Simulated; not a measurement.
## BiPO4 (P2_1/m): a band-gap study from r2SCAN to G0W0 at the band limit

Wanted: the gap of BiPO4 (P2_1/m) by functionals, hybrids and G0W0, carried to the basis limit, with what remains uncertain.

Method: density functionals, hybrids, G0W0, plane waves, PAW.

### 1. The starting structure

Symmetry: P2_1/m, No. 11, monoclinic system. The conventional cell has a = 4.709 Å, b = 7.073 Å, c = 4.871 Å, α = 90.00°, β = 96.24°, γ = 90.00°. Nearest to Bi lie 6 O at 2.18 to 2.51 Å. P has 4 O at 1.53 to 1.55 Å nearest. Nearest to O lie 1 P at 1.55 Å and 1 Bi at 2.18 Å. O has 1 P at 1.53 Å and 1 Bi at 2.37 Å nearest. Nearest to O lie 1 P at 1.54 Å and 2 Bi at 2.36 to 2.51 Å. Farther neighbours and most contacts between anions are not listed.

Geometry: measured cell, ions relaxed with r2SCAN. The runs that relaxed it are not among those shown. Spin-orbit coupling is left out unless a step names it. The default PAW set here is soft_2. Its files were made with PBE.

### 2. r2SCAN bands

The cheap functional maps the bands first; the places of the edges decide which points the dearer methods must see.

This step: DFT, r2SCAN, plane waves, PAW.

File input.yaml:

```yaml
crystal:
  lattice:
    - [4.709, 0.0, 0.0]
    - [0.0, 7.073, 0.0]
    - [-0.5294454425, 0.0, 4.8421409029]
  atoms:
    - { symbol: Bi, position: [0.1651386475, 0.75, 0.1373473353] }
    - { symbol: Bi, position: [0.8348613525, 0.25, 0.8626526647] }
    - { symbol: P, position: [0.3076936841, 0.25, 0.3743770465] }
    - { symbol: P, position: [0.6923063159, 0.75, 0.6256229535] }
    - { symbol: O, position: [0.2364312772, 0.25, 0.6771670798] }
    - { symbol: O, position: [0.7635687228, 0.75, 0.3228329202] }
    - { symbol: O, position: [0.3654192407, 0.75, 0.6056673869] }
    - { symbol: O, position: [0.6345807593, 0.25, 0.3943326131] }
    - { symbol: O, position: [0.175100341, 0.4203599195, 0.2096468278] }
    - { symbol: O, position: [0.824899659, 0.9203599195, 0.7903531722] }
    - { symbol: O, position: [0.824899659, 0.5796400805, 0.7903531722] }
    - { symbol: O, position: [0.175100341, 0.0796400805, 0.2096468278] }
kpoints:
  mp_grid: { grid: [6, 4, 6] }
  band_path:
    path:
      - [0.0, 0.0, 0.0]
      - [0.0, 0.5, 0.0]
      - [0.0, 0.5, 0.5]
      - [0.0, 0.0, 0.5]
      - [0.0, 0.0, 0.0]
      - [-0.5, 0.0, 0.5]
      - [-0.5, 0.5, 0.5]
      - [0.0, 0.5, 0.0]
      - [-0.5, 0.5, 0.0]
      - [-0.5, 0.0, 0.0]
      - [0.0, 0.0, 0.0]
    npoints: 10
hamiltonian:
  xc: r2scan
scf:
  occupations: { method: fermi_dirac, width: 0.02 }
  n_extra_bands: 8
output:
  eigenvalues: true
```

Started as:

```bash
dft run input.yaml --threads 16 --pin off --max-ram 82944MiB --backend cuda --events-out ev --progress --plain --runs-dir out --devices 1 --max-vram 78GiB
```

Numbers of over 12 decimals in the logs are rounded to 6 here.

Output:

```text
scf.n_extra_bands = 8 over 44 filled bands (N_el = 88.0): the run solves 52 bands
GPUs: using 1 of 1 available (devices: 1).
Engine: dft, aarch64-unknown-linux-gnu
Pseudopotentials: kind: paw
Pseudopotential: Bi, paw, valence charge 15, recommended cutoff 500 eV (meta_gga), Bi.paw
Pseudopotential: P, paw, valence charge 5, recommended cutoff 500 eV (meta_gga), P.paw
Pseudopotential: O, paw, valence charge 6, recommended cutoff 500 eV (meta_gga), O.paw
Functional definition: r2SCAN
  parameter k0 = 0.174
  parameter k1 = 0.065
  parameter a1 = 4.9479
  exchange = r2scan_x(k0 = k0, k1 = k1, a1 = a1)
  correlation = r2scan_c
device memory: the entry about to start is reckoned to put 7.2 GiB on a device that reports 163.5 GiB free (of which the cap on the GPU budget leaves the run 78.0 GiB)
GPU FFT provider: cuFFT
GPU libraries: cuBLAS 13.8.1, cuFFT 12.4.0, cuSOLVER 12.3.2
GPU matrix products: emulated (plane waves: as basis.precision tells), large ones in fixed point in workspaces of 1.00 GiB
Crystal: 12 atoms, lattice volume = 161.276 Å³
Basis set: ecut = 500 eV, 4095 PW (Γ), exchange–correlation on 144×216×144 points (64 copies of the dense FFT grid, shifted against one another)
Bands: 52, of which v1, the nominal top of the filled ones, is band 44 counted from 1 (43 counted from 0)
Symmetry: 4 space group operations
Space group: P21/m (ITA 11), of the structure as read, at distance tolerance 5.4e-5 Å
k-points: 60 of 144
Non-local potential: Bi, projectors of the file, l = 0: 2, l = 1: 2, l = 2: 2, l = 3: 2
Non-local potential: P, projectors of the file, l = 0: 2, l = 1: 2, l = 2: 2
Non-local potential: O, projectors of the file, l = 0: 2, l = 1: 2, l = 2: 1
PAW form: soft (Blöchl's): semilocal exchange-correlation on the pseudo side does not see the compensation charge
PAW frozen core: Bi, regenerated for the run's functional (the file was generated under x = pbe(κ = 0.804, μ = 0.219515), c = pbe(β = 0.066725))
PAW frozen core: P, regenerated for the run's functional (the file was generated under x = pbe(κ = 0.804, μ = 0.219515), c = pbe(β = 0.066725))
PAW frozen core: O, regenerated for the run's functional (the file was generated under x = pbe(κ = 0.804, μ = 0.219515), c = pbe(β = 0.066725))
PAW one-centre angular grid: Bi, 590 points (default); XC on 160 Gauss nodes
PAW one-centre angular grid: P, 302 points (default); XC on 160 Gauss nodes
PAW one-centre angular grid: O, 302 points (default); XC on 160 Gauss nodes
Initial density: superposition of atomic densities (neutral atoms: chi_scale 0, normalization atom), corrected by the library's trained network
Initial wavefunctions: pseudopotential atomic-orbital guess
GPU buffer pool allocated for 69984 grid points (all kernels)
GPU transforms: local potential and band sums: pruned to the plane-wave sphere, on 36×54×36
Functional: x = r2scan, c = r2scan; τ floored in thin density (d = 2e-4 eV/Å³)
SCF iter   1: F=—  HF=-30893.146516 eV  |F-HF|=—  |Δ(HF+E_count)|=         —  Δρ=7.93e-3  dr2=9.94e-2  dr2_τ=9.79e-1  ethr=1.77e-3  ⟨swp⟩=11.7  Hψ=16341  notcnv=0
preconditioner: auto → Resta (q_TF=auto, 2.466 Å⁻¹)  ε∞=3.3  [insulator: Δε(μ)=4.529 eV  Ē_g=17.968 eV  σ=0.020 eV  W_gap=1.00  n_scr=36 (ndim 8)  ℏωp=27.4 eV  f_vac=0.083  D(μ)=0.00/eV (n_scr^D=0)  ε∞_Penn≈3.3]
SCF iter   2: F=—  HF=-30893.392987 eV  |F-HF|=—  |Δ(HF+E_count)|=   2.46e-1  Δρ=4.87e-3  dr2=2.35e-2  dr2_τ=2.39e-3  ethr=1.13e-4  ⟨swp⟩=3.1  Hψ=6378  notcnv=0  defer=120
SCF iter   3: F=—  HF=-30893.391039 eV  |F-HF|=—  |Δ(HF+E_count)|=   1.95e-3  Δρ=9.38e-4  dr2=1.35e-3  dr2_τ=2.86e-4  ethr=2.67e-5  ⟨swp⟩=2.2  Hψ=4814  notcnv=0  defer=120
SCF iter   4: F=—  HF=-30893.391211 eV  |F-HF|=—  |Δ(HF+E_count)|=   1.72e-4  Δρ=3.64e-4  dr2=1.49e-4  dr2_τ=3.01e-5  ethr=1.54e-6  ⟨swp⟩=2.0  Hψ=5619  notcnv=0  defer=120
SCF iter   5: F=—  HF=-30893.391098 eV  |F-HF|=—  |Δ(HF+E_count)|=   1.13e-4  Δρ=1.36e-4  dr2=2.56e-5  dr2_τ=3.86e-6  ethr=1.69e-7  ⟨swp⟩=2.1  Hψ=4994  notcnv=0  defer=120
SCF iter   6: F=—  HF=-30893.391430 eV  |F-HF|=—  |Δ(HF+E_count)|=   3.33e-4  Δρ=3.65e-5  dr2=2.94e-6  dr2_τ=1.47e-7  ethr=2.91e-8  ⟨swp⟩=2.5  Hψ=5532  notcnv=0  defer=120
SCF iter   7: F=—  HF=-30893.391431 eV  |F-HF|=—  |Δ(HF+E_count)|=   6.28e-7  Δρ=1.27e-5  dr2=2.91e-7  dr2_τ=1.66e-8  ethr=3.34e-9  ⟨swp⟩=2.0  Hψ=5290  notcnv=0  defer=120
SCF iter   8: F=-30893.391431 eV  HF=-30893.391431 eV  |F-HF|=3.72e-9  |Δ(HF+E_count)|=   2.26e-8  Δρ=2.50e-6  dr2=1.19e-8  dr2_τ=4.09e-10  ethr=1.14e-10  ⟨swp⟩=14.6  Hψ=10136  notcnv=0
SCF 1 converged in 8 iterations: F = -30893.391431 eV  dr2 = 1.19e-8
[...]
device memory: the entry about to start is reckoned to put 10.9 GiB on a device that reports 163.4 GiB free (of which the cap on the GPU budget leaves the run 78.0 GiB)
NSCF: frozen V_eff on 101 k-points, pencils in batches of 32, up to order 232
SCF converged after 8 iterations
Free energy (F): -30893.391431 eV
Harris-Foulkes:  -30893.391431 eV  (|F-HF|=3.72e-9)
Internal energy: -30893.391431 eV  (E = F + TS)
E sigma→0 (E₀):  -30893.391431 eV
Fermi energy:    8.512294 eV
--- Per-component energies (eV) ---
  E_band       = -407.718649
  E_kinetic    = 2184.905266
  E_local      = -6361.935229  (includes V_loc(G=0)·N_el)
  E_nonlocal   = 1572.855897
  E_hartree    = 2161.833153
  E_xc         = -995.457489
  E_vxc        = -1304.154902  (∫ρ·V_xc dr)
  E_paw        = -23811.214858  (= ΣΔE_a)
  E_vpaw       = -907.238743  (= ΣTr[D̂ρ^β])
  E_aug_tail   = 0.007815  (compensation charges beyond the density's cutoff)
  E_vtau       = 84.170582  (kinetic-family band-sum trace: ∫τ·v_τ [+ j·A + Jᵃ·Aᵃ] dr)
  E_ewald      = -5645.699869
  E_core_change = 1.313883  (= ΣΔE_core)
  E_smearing   = -0.000000  (= −TS)
  E_closure    = -0.000000  (closes the sum)
  Σ components = -30893.391431   (vs F -30893.391431, Δ=0.00e0)
--- Band table (eV; the first three rows and the last of 60) ---
  k-point 0: bands = [... 40 lower, 5.0640, 5.0728, 5.1794, 5.5147, 11.8150, 12.2761, 12.8924, 13.1110, ... 4 higher]
  k-point 1: bands = [... 40 lower, 5.1104, 5.1604, 5.3041, 5.4964, 11.7793, 12.3288, 12.5994, 12.7247, ... 4 higher]
  k-point 2: bands = [... 40 lower, 5.3275, 5.4512, 5.6090, 5.6283, 11.2510, 11.8122, 12.3952, 12.4907, ... 4 higher]
  k-point 59: bands = [... 40 lower, 5.7520, 5.7520, 5.7998, 5.7998, 11.7499, 11.7499, 12.1344, 12.1344, ... 4 higher]
```

Run time: 2.7 s. Hardware: 1 × NVIDIA GB200 (shared by 2 runs) with 16 threads of Arm Neoverse V2, shared host; peak memory 1.3 GiB.

Numbers from this step:

- filled bands: 44
- gap: 4.504 eV
- valence top at: k = (0.000, 0.450, 0.500)
- conduction bottom at: B
- least direct gap: 4.773 eV

The gap is indirect, with the least direct gap 0.27 eV higher.

The electronic bands at the labelled points (eV, zero at the top of the highest nominally filled band):

```tsv
point	band 41	band 42	band 43	band 44	band 45	band 46	band 47	band 48
Γ	-1.19	-1.18	-1.08	-0.74	5.56	6.02	6.64	6.86
halfway	-1.25	-1.13	-0.98	-0.69	5.68	6.03	6.20	6.65
Z	-1.05	-1.05	-0.78	-0.78	5.80	5.80	6.06	6.06
halfway	-0.82	-0.82	-0.51	-0.51	5.58	5.58	6.20	6.20
D	-0.64	-0.64	0.00	0.00	5.02	5.02	5.84	5.84
halfway	-0.69	-0.57	-0.23	-0.14	4.64	5.29	5.85	6.32
B	-0.67	-0.53	-0.39	-0.27	4.50	5.29	5.98	6.24
halfway	-0.98	-0.93	-0.87	-0.74	5.36	5.81	6.26	6.30
Γ	-1.19	-1.18	-1.08	-0.74	5.56	6.02	6.64	6.86
halfway	-0.93	-0.74	-0.61	-0.55	5.04	5.52	6.25	6.45
A	-0.83	-0.83	-0.48	-0.31	5.45	5.72	6.01	6.25
halfway	-0.96	-0.65	-0.37	-0.36	5.51	5.74	5.91	6.20
E	-0.50	-0.50	-0.46	-0.46	5.49	5.49	5.88	5.88
halfway	-0.79	-0.79	-0.37	-0.37	5.32	5.32	5.98	5.98
Z	-1.05	-1.05	-0.78	-0.78	5.80	5.80	6.06	6.06
halfway	-0.95	-0.95	-0.48	-0.48	5.21	5.21	6.14	6.14
C2	-0.88	-0.88	-0.17	-0.17	4.87	4.87	5.87	5.87
halfway	-0.80	-0.76	-0.46	-0.30	4.68	5.11	5.97	6.46
Y2	-0.87	-0.57	-0.55	-0.51	4.56	5.19	6.26	6.63
halfway	-1.30	-0.96	-0.79	-0.62	5.05	5.46	6.50	6.61
Γ	-1.19	-1.18	-1.08	-0.74	5.56	6.02	6.64	6.86
```

### 3. r2SCAN+SOC

Spin-orbit coupling can split or shift the edges; a non-collinear run measures by how much.

This step: DFT, r2SCAN with spin-orbit coupling, plane waves, PAW.

Edit input.yaml of step 2 so:

```diff
@@ -26,10 +26,8 @@
       - [0.0, 0.0, 0.5]
-      - [0.0, 0.0, 0.0]
       - [-0.5, 0.0, 0.5]
       - [-0.5, 0.5, 0.5]
-      - [0.0, 0.5, 0.0]
       - [-0.5, 0.5, 0.0]
       - [-0.5, 0.0, 0.0]
-      - [0.0, 0.0, 0.0]
-    npoints: 10
+      - [0.0, 0.45, 0.5]
+    npoints: 1
 hamiltonian:
@@ -37,4 +35,7 @@
 scf:
-  occupations: { method: fermi_dirac, width: 0.02 }
-  n_extra_bands: 8
+  occupations: { method: fixed }
+  n_extra_bands: 16
+magnetization:
+  noncollinear: true
+  spin_orbit: true
 output:
```

Output:

```text
[...]
GPUs: using 1 of 1 available (devices: 1).
[...]
non-collinear run that drives no moment, with spin-orbit: no starting moment large enough to seed its density (crystal.atoms[].spin), no starting occupations that ask for one, no magnetisation constraint and no magnetic field, so the semilocal B_xc is pinned to zero
concurrent solve slots: 15 of 16 are kept, ahead of what memory takes: no pass of the eigensolver takes more rounds on 15
[...]
E_hartree    = 2161.083117
  E_xc         = -996.094357
  E_vxc        = -1304.778608  (∫ρ·V_xc dr)
  E_paw        = -23743.550249  (= ΣΔE_a)
  E_vpaw       = -907.190609  (= ΣTr[D̂ρ^β])
  E_aug_tail   = 0.007863  (compensation charges beyond the density's cutoff)
  E_vtau       = 84.312830  (kinetic-family band-sum trace: ∫τ·v_τ [+ j·A + Jᵃ·Aᵃ] dr)
  E_ewald      = -5645.699869
  E_core_change = 1.261409  (= ΣΔE_core)
  E_smearing   = -0.000000  (= −TS)
  E_closure    = -0.000000  (closes the sum)
  Σ components = -30824.238172   (vs F -30824.238172, Δ=0.00e0)
--- Band table (eV; the first three rows and the last of 60) ---
[...]
[key lines of the parts left out:]
SCF converged after 10 iterations
```

It took 7 s on 1 × NVIDIA GB200 (shared by 2 runs) with 16 threads; peak memory 1.4 GiB.

This step gave:

```
gap                  : 3.859 eV
valence top at       : k = (0.000, 0.450, 0.500)
conduction bottom at : B
least direct gap     : 3.981 eV
```

The gap stands −0.64 eV against r2SCAN.

### 4. HSE06

The screened hybrid is the usual rung above semilocal functionals: a quarter of exact exchange, cut off beyond a few ångström.

This step: DFT, HSE06, plane waves, PAW.

Edit input.yaml of step 3 so:

```diff
@@ -19,3 +19,3 @@
 kpoints:
-  mp_grid: { grid: [6, 4, 6] }
+  mp_grid: { grid: [4, 2, 4] }
   band_path:
@@ -33,9 +33,6 @@
 hamiltonian:
-  xc: r2scan
+  xc: hse06
 scf:
   occupations: { method: fixed }
-  n_extra_bands: 16
-magnetization:
-  noncollinear: true
-  spin_orbit: true
+  n_extra_bands: 8
 output:
```

Output:

```text
[...]
GPUs: using 1 of 1 available (devices: 1).
[...]
davidson cushion auto → on  (no smearing: the cushion is to keep the highest requested band from converging to the state above it; pin scf.eigensolver.cushion to override)
[...]
Crystal: 12 atoms, lattice volume = 161.276 Å³
Basis set: ecut = 420 eV, 3135 PW (Γ)
Bands: 52, of which v1, the nominal top of the filled ones, is band 44 counted from 1 (43 counted from 0)
[...]
Fermi energy:    5.696743 eV
[...]
--- Band table (eV; the first three rows and the last of 20) ---
  k-point 0: bands = [... 40 lower, 4.2048, 4.2541, 4.3458, 4.6914, 12.0229, 12.5550, 13.1835, 13.3835, ... 4 higher]
  k-point 1: bands = [... 40 lower, 4.4263, 4.5700, 4.6659, 4.6701, 11.8174, 12.3362, 12.8102, 12.8301, ... 4 higher]
  k-point 2: bands = [... 40 lower, 4.7402, 4.8942, 5.2912, 5.3977, 10.9451, 11.7802, 12.4855, 12.7821, ... 4 higher]
  k-point 19: bands = [... 40 lower, 4.9224, 4.9224, 5.2074, 5.2074, 11.9857, 11.9857, 12.3910, 12.3910, ... 4 higher]
[key lines of the parts left out:]
Free energy (F): -30854.002441 eV
```

Run time: 8.8 s. Hardware: 1 × NVIDIA GB200 (shared by 2 runs) with 16 threads; peak memory 1.7 GiB; 50 s of CPU time.

Numbers from this step:

| Quantity | Value |
| --- | --- |
| gap | 5.246 eV |
| valence top at | k = (0.000, 0.450, 0.500) |
| conduction bottom at | B |
| least direct gap | 5.547 eV |

The gap stands +0.74 eV against r2SCAN.

### 5. HSE06+SOC

This step: DFT, HSE06 with spin-orbit coupling, plane waves, PAW.

Edit input.yaml of step 4 so:

```diff
@@ -36,3 +36,6 @@
   occupations: { method: fixed }
-  n_extra_bands: 8
+  n_extra_bands: 16
+magnetization:
+  noncollinear: true
+  spin_orbit: true
 output:
```

Output:

```text
[...]
GPUs: using 1 of 1 available (devices: 1).
[...]
Crystal: 12 atoms, lattice volume = 161.276 Å³
Basis set: ecut = 420 eV, 3135 PW (Γ)
Bands: 104, of which v1, the nominal top of the filled ones, is band 88 counted from 1 (87 counted from 0)
Symmetry: 4 space group operations + 4 with time reversal
[...]
k-points: 20 of 32
Projection manifold: j_resolved (fully-relativistic pseudo-atomic orbitals)
[...]
E_nonlocal   = 1570.109954
  E_hartree    = 2160.958082
  E_xc         = -824.085318
  E_vxc        = -936.647404  (∫ρ·V_xc dr)
  E_exx        = -244.910175  (= α·E_x^exact, valence–valence)
  E_paw        = -23724.463122  (= ΣΔE_a)
  E_vpaw       = -797.308127  (= ΣTr[D̂ρ^β])
  E_aug_tail   = 0.018900  (compensation charges beyond the density's cutoff)
  E_ewald      = -5645.699869
  E_core_change = -0.050559  (= ΣΔE_core)
  E_smearing   = -0.000000  (= −TS)
  E_closure    = -0.000000  (closes the sum)
  Σ components = -30877.752051   (vs F -30877.752051, Δ=0.00e0)
--- Band table (eV; the first three rows and the last of 20) ---
[...]
```

The job ended after 34 s (1 × NVIDIA GB200 (shared by 2 runs) with 16 threads; peak memory 3.1 GiB).

This step gave:

* gap: 4.608 eV
* valence top at: k = (0.000, 0.450, 0.500)
* conduction bottom at: B
* least direct gap: 4.746 eV

The gap stands −0.64 eV against HSE06.

### 6. G0W0, 4×4×4 mesh, 542 empty bands, screening to 130 eV, hard PAW files

Now the one-shot GW correction: screening in the RPA, then the self-energy of the levels asked for. This step takes hard PAW files.

This step: G0W0 on r2SCAN, plane waves, PAW.

Edit input.yaml of step 5 so:

```diff
@@ -19,24 +19,13 @@
 kpoints:
-  mp_grid: { grid: [4, 2, 4] }
-  band_path:
-    path:
-      - [0.0, 0.0, 0.0]
-      - [0.0, 0.5, 0.0]
-      - [0.0, 0.5, 0.5]
-      - [0.0, 0.0, 0.5]
-      - [-0.5, 0.0, 0.5]
-      - [-0.5, 0.5, 0.5]
-      - [-0.5, 0.5, 0.0]
-      - [-0.5, 0.0, 0.0]
-      - [0.0, 0.45, 0.5]
-    npoints: 1
+  mp_grid: { grid: [4, 4, 4] }
 hamiltonian:
-  xc: hse06
+  xc: r2scan
+  pseudopotentials: { kind: paw, source: dft }
 scf:
   occupations: { method: fixed }
-  n_extra_bands: 16
-magnetization:
-  noncollinear: true
-  spin_orbit: true
-output:
-  eigenvalues: true
+gw:
+  n_empty_bands: 542
+  ecut_chi: 130.0
+  qp_bands: [v4, c4]
+  qp_kpoints: band_edges
+  screening: { model: contour_deformation }
```

Output:

```text
GPUs: using 1 of 1 available (devices: 1).
[...]
Crystal: 12 atoms, lattice volume = 161.276 Å³
Basis set: ecut = 1050 eV, 12457 PW (Γ), exchange–correlation on 240×360×240 points (64 copies of the dense FFT grid, shifted against one another)
Bands: 64, of which v1, the nominal top of the filled ones, is band 52 counted from 1 (51 counted from 0)
Symmetry: 4 space group operations
[...]
k-points: 30 of 64
[...]
23    54     12.5665   -11.2969    -3.5798   -15.7456  0.8264    13.4420    13.4354  root
    23    55     12.8559   -11.6286    -3.6790   -16.1693  0.8268    13.7240    13.7176  root
[...]
29    53     12.3413   -10.8116    -3.5899   -15.1911  0.8329    13.1358    13.1308  root
    29    54     12.3413   -10.8116    -3.5899   -15.1911  0.8329    13.1358    13.1308  root
    29    55     12.7259   -11.3286    -3.7182   -15.9249  0.8273    13.6107    13.6039  root
    29    56     12.7259   -11.3286    -3.7182   -15.9249  0.8273    13.6107    13.6039  root
[key lines of the parts left out:]
SCF converged after 9 iterations
```

Wall time 2.7 min (1 × NVIDIA GB200 (shared by 2 runs) with 16 threads); peak memory 9.5 GiB; 7.2 min of CPU time.

Numbers from this step:

| Quantity | Value |
| --- | --- |
| bands summed | 594 |
| RPA ε∞ on this mesh (eigenvalues) | 3.366, 3.484, 3.782 |
| plane waves in the screening matrix | 543 |
| G0W0 gap on the mesh | 5.709 eV |
| k of the valence top | 0, -0.5, -0.5 |
| k of the conduction bottom | 0, 0, -0.5 |
| starting gap on the mesh | 4.513 eV |
| least direct G0W0 gap on the computed points | 6.016 eV |

The gap on the mesh goes from 4.51 eV to 5.71 eV, a correction of +1.20 eV. Between the two edge states, bare exchange in place of the xc potential would open the gap by 7.83 eV, and correlation takes back 6.64 eV.

(Part 1 of 2 ends here.)

[Paths, hosts, dates, memory and timing lines, banners, echoed tables and standing remarks are left out of the program output.]

[Logs are printed without paths, hosts, clocks, repeated set-up lines and the standing remarks that a program may print on its own settings, such as how far it seeks lower states.]

[Runs of the session that timed out or met a known fault of the program may be left out.]

[Cells called generated may have been cut or substituted from an entry of the Crystallography Open Database or the Materials Project.]

[Hosts, paths, dates, database ids (printed as entryN), source tags and the programs' standing remarks are cut or masked in the printed files.]
